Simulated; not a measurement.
All by the program, PBEsol, independent particles, without spin-orbit coupling, without spin polarisation; meshes and broadenings differ.

Task: Order these by Drude plasma energy along the first axis, lowest first.
A. SiRh (P2_13), 12.9 Å³ an atom
B. TiSi2 (Fddd), 14.0 Å³ an atom
C. Zn (P6_3/mmc), 15.3 Å³ an atom
D. ScAl3 (Pm-3m), 17.1 Å³ an atom

Result: A (1.52 eV), B (5.22 eV), D (5.72 eV), C (8.49 eV).

For reference: SiRh, a metal, with a Drude term, main peak of the conductivity above 1 eV at 7.14 eV; TiSi2, a metal, with a Drude term, main peak of the conductivity above 1 eV at 5.10 eV; ScAl3, a metal, with a Drude term, main peak of the conductivity above 1 eV at 2.00 eV; Zn, a metal, with a Drude term, main peak of the conductivity above 1 eV at 1.47 eV.

Measured cost of this study's runs, whether or not they are used above (cutoff 420 eV), on shared hosts:

| run | level | formula | atoms | k-mesh | dense mesh | hardware | wall time |
| --- | --- | --- | --- | --- | --- | --- | --- |
| SCF and bands | PBEsol | SiRh | 8 | 5×5×5 | – | 8 threads of Arm Neoverse V2 | 3.7 s |
| SCF and optical response | PBEsol | SiRh | 8 | 6×6×6 | 8×8×8 | 8 threads of Arm Neoverse V2 | 2.1 min |
| SCF and bands | PBE | TiSi2 | 6 | 6×6×6 | – | 4 threads of Arm Neoverse V2 | 3.6 s |
| SCF and optical response | PBEsol | TiSi2 | 6 | 6×6×6 | 8×8×8 | 4 threads of Arm Neoverse V2 | 87 s |
| SCF and bands | PBE | ScAl3 | 4 | 6×6×6 | – | 2 threads of Arm Neoverse V1 | 1.8 s |
| SCF and optical response | PBEsol | ScAl3 | 4 | 7×7×7 | 10×10×10 | 2 threads of Arm Neoverse V1 | 37 s |
| SCF and bands | PBEsol | Zn | 2 | 10×10×5 | – | 4 threads of AMD EPYC (Zen 3) | 2.5 s |
| SCF and optical response | PBEsol | Zn | 2 | 13×13×7 | 18×18×8 | 4 threads of AMD EPYC (Zen 3) | 3.3 min |
